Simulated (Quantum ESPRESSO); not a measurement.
# Magnetic state of NiI2 from several starts

Does NiI2 prefer parallel or opposed moments, or none?

Calculated with Quantum ESPRESSO 7.5; PBE with U = 6 eV on Ni d (ortho-atomic projectors); plane waves with GBRV 1.5 PBE potentials, no spin-orbit coupling.

Most raw output is cut from this account.

The database entry behind the starting cell differs from later determinations by our own check (c about 0.7 % short), so it need not match the best structure at ambient conditions.

## 1. Set-up

It takes space group R-3m (No. 166, trigonal). The conventional cell has a = 3.903 Å, b = 3.903 Å, c = 19.670 Å, α = 90.00°, β = 90.00°, γ = 120.00°. Ni has 6 I at 2.79 Å nearest. I has 3 Ni at 2.79 Å nearest. Farther neighbours and most contacts between anions are not listed.

The cell comes from the Crystallography Open Database.

## 2. Run 1, typed as ferro +

The signs are those of the starting moments on the seeded atoms, the atoms that are given a moment.

The input, pw.in:

```
&CONTROL
  calculation = 'scf'
  prefix = 'pwscf'
  outdir = './tmp'
  pseudo_dir = './pseudo'
  disk_io = 'nowf'
/
&SYSTEM
  ibrav = 0
  celldm(1) = 8
  nat = 3
  ntyp = 2
  ecutwfc = 40
  ecutrho = 280
  nbnd = 25
  occupations = 'smearing'
  smearing = 'fd'
  degauss = 0.00367493
  nspin = 2
  starting_magnetization(1) = 0.1111
  starting_magnetization(2) = 0
/
&ELECTRONS
  conv_thr = 6d-09
  electron_maxstep = 150
  mixing_beta = 0.3
/
ATOMIC_SPECIES
Ni     58.6934 ni_pbe_v1.4.uspp.F.UPF
I     126.9045 i_pbe_v1.uspp.F.UPF
CELL_PARAMETERS alat
   0.4609750665259    0.2661440787429    1.5487880363157
  -0.4609750665259    0.2661440787429    1.5487880363157
   0.0000000000000   -0.5322881574857    1.5487880363157
ATOMIC_POSITIONS crystal
Ni      0.0000000000    0.0000000000    0.0000000000
I       0.2500000000    0.2500000000    0.2500000000
I       0.7500000000    0.7500000000    0.7500000000
K_POINTS automatic
8 8 8 0 0 0
HUBBARD {ortho-atomic}
U Ni-3d 6.0000
```

On the command line:

```console
$ OMP_NUM_THREADS=1 mpirun -n 4 pw.x -nk 4 -in pw.in > pw.out
```

Wall time 94 s (4 MPI ranks of Intel Xeon Platinum 8559C (Emerald Rapids), shared host); peak memory 0.75 GiB; 6.3 min of CPU time.

Spin moment in the atom's sphere by atom:

```csv
atom,spin moment in the atom's sphere (μB)
Ni1,1.56
I2,0.14
I3,0.14
```

Read from the output:

```
smearing term TS       : 8.60e-7 eV
magnetization          : 2 μB
absolute magnetization : 2.059 μB
final state            : ferromagnetic
```

Spin density in the ac plane of the conventional cell at fractional y = 0.000, with atoms of Ni and I within 0.2 Å of it.

Ten even steps from '0' (0.0 e/Å³) to '9' (2.2 e/Å³), each cell a mean:
```
53000000000014
00000000000000
00000000000000
00000000000000
00000000000000
00000000000000
00000000000000
00000000000000
00000000000000
00000000000000
00000000000000
00000000000000
00000000000000
00000000000000
00000000000000
00000000000000
00000000000000
00000000000000
00000000000000
00000000000000
00000000000000
00000000000000
00000000000000
95100000000028
```
Columns run along a (3.9 Å), rows up along c (19.7 Å), edges of the conventional cell, whose origin can differ from the input's. Atoms in or near the plane, at fractional coordinates: Ni at (0.00, 0.00), I at (0.00, 0.25), I at (0.00, 0.75).

Valence density in the ac plane of the conventional cell at fractional y = 0.000, with atoms of Ni and I within 0.2 Å of it. It is the smooth field of the valence electrons, not physical close to the nuclei.

Ten steps, logarithmic in the rise over the least value, from '0' (0 e/Å³) to '9' (22 e/Å³), each cell a mean:
```
97411111111258
11111112111111
00001111110000
00000000000000
22110000000112
32221100012223
32221100012222
11111111111111
00000111110000
00001122211000
00001111110000
00000000000000
00000000000000
00001112111000
00001122211000
00000111110000
22111111111122
32222100012223
32221000012222
11100000000111
00000000000000
00001112111000
11111111111111
98521000011369
```
Columns run along a (3.9 Å), rows up along c (19.7 Å), edges of the conventional cell, whose origin can differ from the input's. Atoms in or near the plane, at fractional coordinates: Ni at (0.00, 0.00), I at (0.00, 0.25), I at (0.00, 0.75).

## 3. Run 2, typed as antiferro q=(0,0,1/2) +−

The cell is doubled to 6 atoms to hold this order. The wavevector q is in fractions of the reciprocal vectors of the crystal's primitive cell, as the cells of these inputs are built from it; moments change sign between cells as cos(2π q·R).

The input, pw.in:

```
&CONTROL
  calculation = 'scf'
  prefix = 'pwscf'
  outdir = './tmp'
  pseudo_dir = './pseudo'
  disk_io = 'nowf'
/
&SYSTEM
  ibrav = 0
  celldm(1) = 8
  nat = 6
  ntyp = 3
  ecutwfc = 40
  ecutrho = 280
  nbnd = 43
  occupations = 'smearing'
  smearing = 'fd'
  degauss = 0.00367493
  nspin = 2
  starting_magnetization(1) = 0.1111
  starting_magnetization(2) = -0.1111
  starting_magnetization(3) = 0
/
&ELECTRONS
  conv_thr = 1.2d-08
  electron_maxstep = 150
  mixing_beta = 0.3
/
ATOMIC_SPECIES
Ni1    58.6934 ni_pbe_v1.4.uspp.F.UPF
Ni2    58.6934 ni_pbe_v1.4.uspp.F.UPF
I     126.9045 i_pbe_v1.uspp.F.UPF
CELL_PARAMETERS alat
   0.4609750665259    0.2661440787429    1.5487880363157
  -0.4609750665259    0.2661440787429    1.5487880363157
   0.0000000000000   -1.0645763149715    3.0975760726315
ATOMIC_POSITIONS crystal
Ni1     0.0000000000    0.0000000000    0.0000000000
Ni2     0.0000000000    0.0000000000    0.5000000000
I       0.2500000000    0.2500000000    0.1250000000
I       0.2500000000    0.2500000000    0.6250000000
I       0.7500000000    0.7500000000    0.3750000000
I       0.7500000000    0.7500000000    0.8750000000
K_POINTS automatic
8 8 4 0 0 0
HUBBARD {ortho-atomic}
U Ni1-3d 6.0000
U Ni2-3d 6.0000
```

Elapsed: 6.9 min, on 4 MPI ranks; peak memory 1.8 GiB; 27 min of CPU time.

Spin moment in the atom's sphere by atom:

```csv
atom,spin moment in the atom's sphere (μB)
Ni1,1.56
Ni2,-1.56
I3,0.05
I4,-0.05
I5,-0.05
I6,0.05
```

Read from the output:

```yaml
smearing_term_ts: 4.26e-7 eV
magnetization: 0 μB
absolute_magnetization: 3.723 μB
final_state: antiferromagnetic
```

Spin density in the ac plane at fractional y = 0.000, with atoms of Ni within 0.2 Å of it.

Ten even steps from '_' (-3.7 e/Å³) to '@' (3.7 e/Å³), each cell a mean:
```
%%@@**++++==++++++++++++++++======++++
++**++++++++==++++++++++++++==========
==++++++++++====++++++++++++++++======
======++++++======++++++++++++++++====
====++++============++++++++++++++++==
========++++==========++++==++++++++++
++================++++++++++====++++++
++++================++++++++++++++==++
++++++================++++==========++
++++++++================++============
==++++++++++==============++======----
..====++++==================++====--__
..__--====++================++++++====
==--========++==============++++++++++
++==========++++================++++++
++++++======++++++================++++
++++====++++++++++++================++
++++++++====++++++++++====++==========
==++++++++++++++++==========++++======
====++++++++++++++++==============++==
======++++++++++++++++====++++++++++==
========++++++++++++++++==++++++++++++
++==========++++++++++++++==++++++****
%%++++====++++++++++++++++++==++++**@@
```
Columns run along a (6.9 Å), rows up along c (13.9 Å). Atoms in or near the plane, at fractional coordinates: Ni at (0.00, 0.00), Ni at (0.00, 0.50).

Valence density in the ac plane at fractional y = 0.000, with atoms of Ni within 0.2 Å of it. It is the smooth field of the valence electrons, not physical close to the nuclei.

Ten steps, logarithmic in the rise over the least value, from '_' (0 e/Å³) to '@' (35 e/Å³), each cell a mean:
```
@@@@**::__________________________::**
::++**==::............________________
__....::::..__............____________
______....______....::::::..__________
____........________..::::::....______
____..........________....::::....____
______....::::....________........____
________....::::::..__________......__
____________..::::::....____......____
________________..............::--::..
--..________________......__..::++####
@@**::__________________________--##@@
@@@@**::__________________________::**
::++**==::............________________
__....::::..__............____________
______....______....::::::..__________
____........________..::::::....______
____..........________....::::....____
______....::::....________........____
________....::::::..__________......__
____________..::::::....____......____
________________..............::--::..
--..________________......__..::++####
@@**::__________________________--##@@
```
Columns run along a (6.9 Å), rows up along c (13.9 Å). Atoms in or near the plane, at fractional coordinates: Ni at (0.00, 0.00), Ni at (0.00, 0.50).

## 4. Run 3 (no spin polarisation)

The input, pw.in:

```
&CONTROL
  calculation = 'scf'
  prefix = 'pwscf'
  outdir = './tmp'
  pseudo_dir = './pseudo'
  disk_io = 'nowf'
/
&SYSTEM
  ibrav = 0
  celldm(1) = 8
  nat = 3
  ntyp = 2
  ecutwfc = 40
  ecutrho = 280
  nbnd = 24
  occupations = 'smearing'
  smearing = 'fd'
  degauss = 0.00367493
/
&ELECTRONS
  conv_thr = 6d-09
  electron_maxstep = 150
  mixing_beta = 0.3
/
ATOMIC_SPECIES
Ni     58.6934 ni_pbe_v1.4.uspp.F.UPF
I     126.9045 i_pbe_v1.uspp.F.UPF
CELL_PARAMETERS alat
   0.4609750665259    0.2661440787429    1.5487880363157
  -0.4609750665259    0.2661440787429    1.5487880363157
   0.0000000000000   -0.5322881574857    1.5487880363157
ATOMIC_POSITIONS crystal
Ni      0.0000000000    0.0000000000    0.0000000000
I       0.2500000000    0.2500000000    0.2500000000
I       0.7500000000    0.7500000000    0.7500000000
K_POINTS automatic
8 8 8 0 0 0
HUBBARD {ortho-atomic}
U Ni-3d 6.0000
```

Elapsed: 44 s, on 4 MPI ranks; peak memory 0.62 GiB; 2.9 min of CPU time.

This step gave:

- smearing term TS: 0.04402 eV
- final state: non-magnetic (no spin polarisation)

## 5. Energies of the orders

An order is kept where moments of 0.15 μB or more survive with the typed signs; meshes match where a doubled cell samples the same k points as the first cell.

Orders:

```
                   start        final state  typed order kept  energy over the lowest (meV a seeded atom)  largest site moment (μB)  net moment (μB a cell of the first run)  mesh matched  CPU time (s)
                 ferro +      ferromagnetic               yes                                           0                     1.558                                        2           yes         375.1
antiferro q=(0,0,1/2) +-  antiferromagnetic               yes                                      0.2149                     1.556                                        0           yes          1647
    no spin polarisation       non-magnetic                 -                                        1453                         0                                        0           yes         173.4
```

## 6. Occupations of the corrected shells in the lowest state

Occupations of the Hubbard shells:

```
block  type  shell  spin  electrons             occupation numbers
    1    Ni     3d    up      4.974  0.994 0.994 0.994 0.996 0.996
    1    Ni     3d  down      3.425  0.230 0.230 0.989 0.989 0.989
```

## 7. Summary of results

| Property | Result |
| --- | --- |
| lowest state found | ferromagnetic (from ferro +) |
| largest site moment | 1.56 μB |
| next state with moments | antiferromagnetic, 0.215 meV a seeded atom higher |
| state without moments (under the same U) | 1453 meV a seeded atom higher |

The two lowest states lie so close that the mesh, the smearing, the functional or spin–orbit coupling could swap them. Under a U the spinless run pays the Hubbard penalty of a partly filled shell, so its energy overstates what forming the moments gains. Only these 3 starts were compared; other wavevectors, canted and longer-period orders were not. In another run degenerate orbitals of a corrected shell are partly filled, so under the U its energy may be too high.

[Logs and program files are shortened in this print: banners, set-up blocks, solver, clock and traceback lines can be left out without a mark of their own.]

[Logs are printed without paths, hosts, clocks, repeated set-up lines and the standing remarks that a program may print on its own settings, such as how far it seeks lower states.]

[Hosts, paths, dates, database ids (printed as entryN), source tags and the programs' standing remarks are cut or masked in the printed files.]

[Where a cell is said to come from a database of computed structures, the database is the Materials Project.]
